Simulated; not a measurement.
# Pressure shift of the transverse T2 Raman line in 3C-SiC from PBE calculations

A Raman line that moves with compression can report the stress in a silicon carbide film or device without contact. For the T2 line of 3C-SiC, the zinc-blende form, this takes a mode Grüneisen parameter and a shift for each GPa. With these one can ask what pressure a shift of half a wavenumber stands for, and whether the same gauge still serves at strong compression. The first attempt below contains an error in the Grüneisen parameter; it is found and corrected before the value is used.

## From volume to pressure

The mode Grüneisen parameter and the bulk modulus are both slopes against the logarithm of the volume:

$$\gamma=-\frac{\mathrm d\ln\omega}{\mathrm d\ln V},\qquad B=-\frac{\mathrm dP}{\mathrm d\ln V}.$$

Since $\mathrm d\omega=\omega\,\mathrm d\ln\omega$, dividing one slope by the other removes the volume:

$$\frac{\mathrm d\omega}{\mathrm dP}=\frac{\gamma\,\omega}{B}.$$

The mode is polar, and $\omega$ here is its transverse frequency. The longitudinal partner lies higher and has its own coefficient.

The frequencies and pressures were computed with PBE, plane waves and PAW, using linear response at the zone centre. The starting structure came from the Crystallography Open Database and was relaxed at the same level. A run at a much smaller volume is withheld as a test.

| quantity | symbol | value | unit | origin |
| --- | --- | --- | --- | --- |
| volume ratio of the withheld run | $V^*/V_0$ | 0.92 | – | imposed in the run |
| its pressure | $P^*$ | 20.89 | GPa | computed [1] |
| shift read from a spectrum | $\Delta\omega$ | −0.5 | cm⁻¹ | chosen condition |

[1] Computed: unnamed code, plane waves and PAW, PBE, linear response at the zone centre, on cells relaxed at the same level.

Frequency and pressure near rest (shape and atoms relaxed at each volume) (computed: unnamed code, plane waves and PAW, PBE, linear response at the zone centre, on cells relaxed at the same level):

| V/V₀ | ln(V/V₀) | P (GPa) | ω (cm⁻¹) | ln ω |
| --- | --- | --- | --- | --- |
| 0.98 | −0.02020 | 4.478 | 792.78 | 6.67555 |
| 1.00 | 0.00000 | 0.000 | 774.91 | 6.65275 |
| 1.02 | 0.01980 | −4.056 | 757.77 | 6.63038 |

## A first value of γ

Lattice dynamics delivers the squared frequency as its eigenvalue, so the slope is taken on $\ln\omega^2=2\ln\omega$, between the two outer rows:

$$\gamma=-2\times\frac{6.63038-6.67555}{0.01980-(-0.02020)}=2.259.$$

This number should reproduce the rows it came from. Between rest and $V/V_0=0.98$ it predicts a rise of $\ln\omega$ by $2.259\times0.02020$, about 0.046. The table gives $6.67555-6.65275=0.02280$, only half as much.

The factor of two is the fault. The eigenvalue $\omega^2$ follows the force constant, whose logarithm changes twice as fast as that of $\omega$, but $\gamma$ is defined on $\omega$ itself. Left in place, the error would have doubled the shift for each GPa and halved every pressure read from a spectrum. The correct value is

$$\gamma=-\frac{6.63038-6.67555}{0.01980-(-0.02020)}=1.129.$$

## The gauge near rest

The same two rows give the bulk modulus:

$$B_0=-\frac{(-4.056)-4.478}{0.01980-(-0.02020)}=213.3\ \text{GPa}.$$

The quotient is a tie in the last digit, and the lower value is carried on. The shift for each GPa is then

$$\frac{\mathrm d\omega}{\mathrm dP}=\frac{1.129\times774.91}{213.3}=4.10\ \text{cm}^{-1}/\text{GPa}.$$

A measured shift of −0.5 cm⁻¹ stands for

$$P=\frac{-0.5}{4.10}=-0.122\ \text{GPa},$$

a mean tension. An error of 0.1 cm⁻¹ in reading the line changes this by a fifth, more than an error of several per cent in the computed slope would.

## Does γ drift?

One-sided slopes test whether $\gamma$ is constant:

$$\gamma_-=-\frac{6.65275-6.67555}{0-(-0.02020)}=1.129,$$

$$\gamma_+=-\frac{6.63038-6.65275}{0.01980-0}=1.130.$$

Their midpoints lie half the full interval apart, so

$$\gamma'=\frac{\mathrm d\gamma}{\mathrm d\ln V}=\frac{1.130-1.129}{(0.01980-(-0.02020))/2}=0.050.$$

This drift rests on one unit in the last digit of $\gamma$ and is uncertain by about its own size.

## Strong compression

With constant $\gamma$, the definition integrates to a power law. At $V^*/V_0=0.92$ it gives

$$\omega^*_{(1)}=\omega_0\left(\frac{V^*}{V_0}\right)^{-\gamma}=774.91\times0.92^{-1.129}=851.4\ \text{cm}^{-1},$$

a shift of $851.4-774.91=76.5$ cm⁻¹.

If $\gamma$ varies linearly with $L=\ln(V/V_0)$, integration adds a quadratic term:

$$\ln\omega=\ln\omega_0-\gamma L-\tfrac12\gamma'L^2.$$

Here $L=\ln0.92=-0.08338$ and $L^2=0.006952$, so the added term is $\tfrac12\times0.050\times0.006952=1.738\times10^{-4}$:

$$\omega^*_{(2)}=774.91\times\exp(1.129\times0.08338-1.738\times10^{-4})=851.3\ \text{cm}^{-1}.$$

The shift is $851.3-774.91=76.4$ cm⁻¹.

A gauge linear in pressure uses the withheld run's pressure instead of its volume:

$$\omega^*_{(3)}=774.91+4.10\times20.89=860.6\ \text{cm}^{-1},$$

a shift of $860.6-774.91=85.7$ cm⁻¹.

| step | symbol | value | unit |
| --- | --- | --- | --- |
| mode Grüneisen parameter at rest | $\gamma$ | 1.129 | – |
| bulk modulus at rest | $B_0$ | 213.3 | GPa |
| shift for each GPa | $\mathrm d\omega/\mathrm dP$ | 4.10 | cm⁻¹/GPa |
| γ on the compressed side | $\gamma_-$ | 1.129 | – |
| γ on the expanded side | $\gamma_+$ | 1.130 | – |
| drift of γ with ln V | $\gamma'$ | 0.050 | – |
| frequency at constant γ | $\omega^*_{(1)}$ | 851.4 | cm⁻¹ |
| frequency with the drift of γ | $\omega^*_{(2)}$ | 851.3 | cm⁻¹ |
| frequency from the linear gauge | $\omega^*_{(3)}$ | 860.6 | cm⁻¹ |
| mean pressure that this shift stands for | $P$ | −0.122 | GPa |
| shift from rest, constant γ | $\Delta\omega_{(1)}$ | 76.5 | cm⁻¹ |
| shift from rest, γ with its drift | $\Delta\omega_{(2)}$ | 76.4 | cm⁻¹ |
| shift from rest, linear gauge | $\Delta\omega_{(3)}$ | 85.7 | cm⁻¹ |

| quantity | this estimate | held against | unit | estimate less reference |
| --- | --- | --- | --- | --- |
| frequency at V/V₀ = 0.92, constant γ | 851.4 | 851.2 (a) | cm⁻¹ | +0.20 (+0.0 %) |
| frequency at V/V₀ = 0.92, γ with its drift | 851.3 | 851.2 (a) | cm⁻¹ | +0.10 (+0.0 %) |
| frequency at V/V₀ = 0.92, linear in pressure | 860.6 | 851.2 (a) | cm⁻¹ | +9.4 (+1.1 %) |
| shift from rest, constant γ | 76.5 | 76.3 (a) | cm⁻¹ | +0.20 (+0.3 %) |
| frequency at rest, against measurement (context) | 774.91 | 796 (b) | cm⁻¹ | −21 (−2.6 %) |

(a) Full calculation of the withheld run, as in [1].

(b) Measured: "Insight into the structural, elastic and electronic properties of a new orthorhombic 6O-SiC polytype" (2020, PubMed Central 7200658); 300 K; micro-Raman, 532 nm; natural grain in siliceous breccia; natural crystal in rock pores.

## What the comparison shows

The power law agrees with the full calculation at the same level. Its difference of 0.20 cm⁻¹ is worth less than 0.1 GPa, and the drift term is not needed.

The linear gauge overshoots by 9.4 cm⁻¹, about 12 % of the true shift. At a constant bulk modulus this compression would need only about 18 GPa. The run needs about 3 GPa more because the crystal stiffens, and the linear gauge turns that excess into roughly 13 cm⁻¹ of false shift. The growth of $\omega$ in $\gamma\omega/B$, which the gauge also ignores, takes back roughly 3 to 4 cm⁻¹. Used in reverse on a large measured shift, the linear gauge therefore reads too low a pressure, here by roughly a tenth.

Against measurement, the computed line at rest is 21 cm⁻¹ too low. The reference is a natural grain from rock pores at 300 K, so its own stress and purity are open to question. Stress alone would have to be a compression of about 5 GPa, which is hard to credit. PBE usually makes such crystals one to two per cent too large in volume; through $\gamma$, this argues for a lowering of roughly 9 to 17 cm⁻¹, a large part of the miss. The neglect of thermal motion probably acts the other way, since warming normally lowers the measured line. A pressure should therefore be read from the shift against an unstressed crystal measured at the same temperature, never from the difference between a measured line and the computed 774.91 cm⁻¹.

## Where the gauge fails

The coefficient holds for hydrostatic stress. In a film or under a contact, shear parts of the stress split the degenerate mode and move its components by other coefficients. Laser heating also lowers the line and can pass for tension. The calculation holds the zinc-blende symmetry and so cannot show a transformation, though the known change to the rock-salt structure lies far above the pressure used here.

The next calculation would repeat the three rows with a functional that gives better volumes for solids, such as PBEsol. A smaller cell should raise the frequency at rest towards the measured one. It should also raise the bulk modulus, and by a larger fraction: the table already shows that two per cent of compression costs more pressure than two per cent of expansion releases. The shift for each GPa would then fall by a few per cent, and the same −0.5 cm⁻¹ would stand for a slightly larger tension.

Wall times in the study that this comes from, which may hold more runs than are used here (PBE, SiC, 2 atoms, cutoff 420 eV), all on 4 threads of Intel Xeon at 2.60GHz (Ice Lake), shared host:

| run | k-mesh | runs | wall time |
| --- | --- | --- | --- |
| cell relaxation | 10×10×10 | 1 | 2.1 s |
| cell relaxation | 12×12×12 | 1 | 0.91 s |
| DFPT phonons and Raman tensors | 12×12×12 | 1 | 29 s |
| SCF | 12×12×12 | 9 | 0.45 to 0.53 s each |
| DFPT phonons | 12×12×12 | 9 | 8 to 9.3 s each |
